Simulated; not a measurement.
# The (110) face of bcc W (6-atom slab): surface electronic structure, part 2 of 2

Aim: the bands that angle-resolved photoemission would see on the (110) face of bcc W (6-atom slab), and the vacuum level. Spin–orbit coupling is left out of the bands unless a step names it.

What experiments report for this system:
- Work function, clean W(110), literature thermionic value: 5.25 eV (thermionic emission (literature); single crystal used for calibration; Literature thermionic value used here to calibrate the spectrometer). Quoted in “Viable thermionic emission from graphene-covered metals”, 2012, arxiv:1204.5260.
- Band energy, binding energy below Fermi level of the surface-state Dirac point at kx = 0.40 A^-1, ky = 0, in the projected bulk gap: 0.84 eV (spin-resolved time-of-flight momentum microscopy (ARPES); clean W(110) single-crystal surface; Crossing energy read from momentum-microscopy sections; another surface band crosses the cone slightly below the Dirac point.). “Spin texture of time-reversal symmetry invariant surface states on W(110)”, 2016, pmc:4942615.
- Work function, clean W(110): 5.22 eV (Literature experimental value quoted in the paper's theory part, without source or temperature). Quoted in “Observation of hydrogen-induced Dzyaloshinskii-Moriya interaction and reversible switching of magnetic chirality”, 2021, arxiv:2103.01166.

DFT, PBEsol, plane-wave PAW, default files, scalar-relativistic.

So far, work function, upper face (eV): step 2 (relaxing the atoms) 4.89.

## Step 3: Layer-resolved bands, DOS and potential (continued)

Shapes are the site's partial DOS without matrix elements, which overweights lines from ligand s bands. Intensity, W L-beta5 against emission energy less the core level's binding energy, zero at the Fermi level; read off at these points:

emission energy less the core level's binding energy (eV), intensity, W L-beta5 (% of the unpolarised maximum) and a bar from the least value:
```
   -11.00       13.5 
   -10.50       15.3 #
   -10.00       17.5 #
    -9.50       20.2 ##
    -9.00       23.4 ###
    -8.50       27.3 #####
    -8.00       32.1 ######
    -7.50       37.8 ########
    -7.00       44.6 ###########
    -6.50       52.3 #############
    -6.00       60.7 ################
    -5.50       69.4 ###################
    -5.00       77.9 ######################
    -4.50       85.7 #########################
    -4.00       92.3 ###########################
    -3.50       97.2 #############################
    -3.00       99.7 ##############################
    -2.78      100.0 ##############################
    -2.50       99.5 ##############################
    -2.00       96.2 #############################
    -1.50       90.2 ###########################
    -1.00       82.0 ########################
    -0.50       72.5 ####################
     0.00       62.6 #################
     0.50       53.1 ##############
     1.00       44.7 ###########
```

The spectra weight each projected shell by its atomic cross section (Dirac–Hartree–Slater) and angular factor, for linear light with the analyser at 0° from the polarisation. Broadening, on top of any smearing of the DOS itself: a Gaussian of 0.6 eV and a Lorentzian of 0.1 eV plus 0.08 times the binding energy (full widths), Fermi edge at 20 K. Each atom is damped by exp[−depth/(λ cos θ)], θ = 0° from the normal, λ from the universal curve. Curves are cut 10 eV under the photon energy, above any shell that the free atom's threshold puts out of reach, or at the lower edge of the window: 11.2 eV at 21.2 eV, 11.3 eV at 40.8 eV, 11.3 eV at 1486.7 eV and 11.3 eV at 5950 eV. A star in tables and legends marks shells that hold the states left over by the projection (2.2 % of the filled ones), a stand-in for orbitals that the files don't project on. Dipole terms alone, which is rough above 3 keV; no background, satellites or final-state effects.

How the area divides among the shells (%):

```csv
shell,21.2 eV,40.8 eV,1486.7 eV,5950 eV
W 6s,0.1,0.1,3.6,9.5
W 5d,99.5,99.8,96.1,89.8
```

Cross sections used, in Mb an electron:

```csv
shell,21.2 eV,40.8 eV,1486.7 eV,5950 eV
W 6s,0.033,0.013,2.4e-4,2.2e-5
W 5d,5.5,1.7,0.0015,4.8e-5
```

Regions along c: top from 15.8 to 23.1 Å, middle from 11.4 to 15.8 Å.

States with weight above 0.08 nearest the zero at (½,0) of the zone, within the window kept, -7.6 to 0.4 eV (levels that the program groups as degenerate share a row):

```csv
E (eV),"weight, total","weight, top","weight, middle"
-5.17,1.00,0.42,0.16
-4.67,1.00,0.40,0.21
-4.65,1.00,0.40,0.19
-4.10,1.00,0.32,0.36
-3.46,1.00,0.24,0.52
-2.74,1.00,0.43,0.14
-2.70,1.00,0.32,0.35
-1.33,1.00,0.31,0.39
-1.02,1.00,0.31,0.37
0.30,1.00,0.25,0.50
```

States with weight above 0.08 nearest the zero at Γ of the zone, within the window kept, -7.6 to 0.4 eV (levels that the program groups as degenerate share a row):

```csv
E (eV),"weight, total","weight, top","weight, middle"
-1.81,1.00,0.30,0.39
-1.59,1.00,0.17,0.65
-1.54,1.00,0.47,0.06
-1.31,1.00,0.32,0.36
-1.20,1.00,0.47,0.07
-1.19,1.00,0.40,0.20
-1.14,1.00,0.25,0.51
-1.12,1.00,0.32,0.37
-0.47,1.00,0.44,0.12
0.15,1.00,0.44,0.12
```

States with weight above 0.08 nearest the zero at (0,½) of the zone, within the window kept, -7.6 to 0.4 eV (levels that the program groups as degenerate share a row):

```csv
E (eV),"weight, total","weight, top","weight, middle"
-6.18,2.00,0.47,1.05
-5.62,2.00,0.78,0.45
-4.75,2.00,0.72,0.56
-3.57,2.00,0.37,1.25
-3.25,2.00,0.81,0.39
-2.97,2.00,0.77,0.45
-1.75,2.00,0.66,0.67
-0.59,2.00,0.62,0.76
```

States with weight above 0.08 nearest the zero at (½,½) of the zone, within the window kept, -7.6 to 0.4 eV (levels that the program groups as degenerate share a row):

```csv
E (eV),"weight, total","weight, top","weight, middle"
-6.18,2.00,0.47,1.05
-5.62,2.00,0.78,0.45
-4.75,2.00,0.72,0.56
-3.57,2.00,0.37,1.25
-3.25,2.00,0.81,0.39
-2.97,2.00,0.77,0.45
-1.75,2.00,0.66,0.67
-0.59,2.00,0.62,0.76
```

The largest force component on a free atom is 0.019 eV/Å, so the atoms are at rest for these settings too. At the Fermi level the DOS is 3.51 states/eV a cell, and on the broadened curves W 5d holds 83 % of the total there.

## Step 4: Core holes

System of this step: W. The cell holds 12 atoms: 12 W. Its edges and angles: a = 5.481 Å, b = 4.476 Å, c = 27.189 Å, α = 90.0°, β = 90.0°, γ = 144.7°. It derives from W. How the cell was made: stoichiometric; both faces alike. Regions: L1, 2 atoms (2 W); L2, 2 atoms (2 W); L3, 2 atoms (2 W); mid, 2 atoms (2 W); rest, 4 atoms (4 W). Vacuum lies along c.

XPS shifts tell sites apart. Each chosen atom gets a core hole in a self-consistent pass of its own, in a cell repeated 2×1×1 to part the hole from its images.

File input.yaml:

```yaml
crystal:
  lattice:
    - [5.4814038702, 0.0, 0.0]
    - [-3.6542692468, 2.5839585647, 0.0]
    - [0.0, 0.0, 27.1888687968]
  atoms:
    - { symbol: W_h, position: [0.5, 1.0, 0.7019046823] }
    - { symbol: W, position: [1.0, 1.0, 0.7019046823] }
    - { symbol: W_h, position: [0.5, 0.5, 0.6232014605] }
    - { symbol: W, position: [1.0, 0.5, 0.6232014605] }
    - { symbol: W_h, position: [0.5, 1.0, 0.541152388] }
    - { symbol: W, position: [1.0, 1.0, 0.541152388] }
    - { symbol: W_h, position: [0.5, 0.5, 0.458847612] }
    - { symbol: W, position: [1.0, 0.5, 0.458847612] }
    - { symbol: W, position: [0.5, 1.0, 0.3767985395] }
    - { symbol: W, position: [1.0, 1.0, 0.3767985395] }
    - { symbol: W, position: [0.5, 0.5, 0.2980953177] }
    - { symbol: W, position: [1.0, 0.5, 0.2980953177] }
kpoints:
  mp_grid: { grid: [14, 14, 1] }
scf:
  occupations: { method: fermi_dirac, width: 0.05 }
  n_extra_bands: 8
hamiltonian:
  xc: pbesol
  pseudopotentials: { kind: paw }
output:
  forces: true
  write_potential: true
  volumetric_format: []
  core_levels:
    shells: { W_h: "4f" }
    counted_from: fermi_level
    add_spin: always
```

Run with:

```sh
dft run input.yaml --threads 4 --pin off --max-ram 8192MiB --backend cpu --events-out ev --progress --plain --runs-dir out
```

Run time: 11 min. Hardware: 4 threads of Intel Xeon at 2.80GHz (Skylake/Cascade Lake), shared host; peak memory 3.3 GiB; 41 min of CPU time.

This step gave:

```yaml
free_energy: -123072.5119 eV
energy_at_zero_smearing: -123072.4802 eV
smearing_term_ts: 0.06348 eV
fermi_energy: 8.695 eV
symmetry_operations: 4
work_function_upper_face: 4.876 eV
work_function_lower_face: 4.876 eV
```

Levels are total-energy differences with one electron taken from the core. The electron goes to the Fermi level, so the difference is a binding energy from E_F. The hole's nearest image is 3.2 Å away, so near that the screening clouds of neighbouring holes overlap.

```csv
atom,region,shell,level (eV),shift (eV),j lines (eV),doubts
W1,layer 1,4f,32.08,-0.31,33.30 / 31.16,dataset error 0.07 eV
W3,layer 2,4f,32.39,+0.00,33.60 / 31.47,dataset error 0.07 eV
W5,layer 3,4f,32.38,-0.00,33.60 / 31.47,dataset error 0.07 eV
W7,middle,4f,32.38,+0.00,33.60 / 31.47,dataset error 0.07 eV
```

Levels of p, d and f shells are means over their two j lines, weighted by degeneracy; the splitting comes from the atom's own solve. Shifts count from the last listed atom of each element.

The W 4f lines of the listed atoms alone (other atoms of the cell aren't counted), as Gaussians 0.3 eV wide, no depth weighting. Table of intensity by W 4f level; read off at these points:

```csv
W 4f level (eV),intensity (%)
30.60,0.00193
30.70,0.0459
30.80,0.563
30.90,3.90
31.00,14.5
31.10,30.3
31.20,41.7
31.30,58.5
31.40,89.9
31.46,99.9
31.50,96.2
31.60,58.7
31.70,19.6
31.80,3.51
31.90,0.344
32.00,0.0186
32.10,5.0e-4
32.20,0
32.30,0
32.40,0
32.50,0
32.60,0
32.70,4.7e-4
32.80,0.0131
32.90,0.201
33.00,1.69
33.10,7.57
33.20,19.0
33.30,28.9
33.40,38.3
33.50,59.9
33.60,74.9
33.70,55.1
33.80,22.3
33.90,4.88
34.00,0.591
34.10,0.0372
34.20,0.00133
```

## Step 5: Outcome

```yaml
work_function: 4.88 eV
w_5d_centre_of_the_filled_part_above_minus_10_ev_from_the_plotted_curve_layer_3: -3.20 eV
w_5d_centre_of_the_filled_part_above_minus_10_ev_from_the_plotted_curve_middle: -3.20 eV
w_5d_centre_of_the_filled_part_above_minus_10_ev_from_the_plotted_curve_layer_1: -2.46 eV
w_core_shifts_among_the_listed_atoms_from_the_last_listed_one: -0.31 to +0.00 eV
```

What this shows: The Fermi level of the (110) face of bcc W (6-atom slab) lies 4.88 eV below the vacuum. No level with weight over 0.3 between −3.0 and 0.4 eV at the labelled points has over 36 % of its weight in the top region and under 6 % in the middle, the test used here for a surface state; levels near these limits can still be surface states of a thicker slab. Core shifts: W -0.31 to +0.00 eV. Among the sites run, the most bound W 4f level is that of W3 (layer 2), tied with W5 and W7, bonded to 14 W; the least bound, 0.31 eV shallower, that of W1 (layer 1), bonded to 10 W. At 21.2 eV the valence spectrum has its highest listed peaks within 10.8 eV at 2.0 eV (W 5d), 3.0 eV (W 5d) and 4.6 eV (W 5d). At 1486.7 eV the valence spectrum has its highest listed peaks within 10.9 eV at 2.0 eV (W 5d), 3.0 eV (W 5d) and 4.6 eV (W 5d). The shell named is the one with most of the intensity, cross sections included, not always the one with most states there. Against experiment, the work function is 4.88 eV here and 5.25 eV measured (quoted in “Viable thermionic emission from graphene-covered metals”, 2012, arxiv:1204.5260), 0.37 eV lower in the calculation. Papers on this face give 5.22 to 5.25 eV, so a single measurement carries that much doubt. Small or evenly spaced maxima in the DOS and spectra can be ripples of the k-mesh or the slab's few quantum-well levels. Spin–orbit coupling is left out, which matters for the heavy atoms here. The slab's own atoms span 11.0 Å, so bulk bands appear as a few quantum-well levels, and states of the two faces can mix.

[Logs are printed without paths, hosts, clocks, repeated set-up lines and the standing remarks that a program may print on its own settings, such as how far it seeks lower states.]

[Hosts, paths, dates, database ids (printed as entryN), source tags and the programs' standing remarks are cut or masked in the printed files.]

[Maps of the electrostatic potential energy from the program leave out the sawtooth potential of an applied field or a dipole correction, so their vacuum need not be flat; work functions include it.]
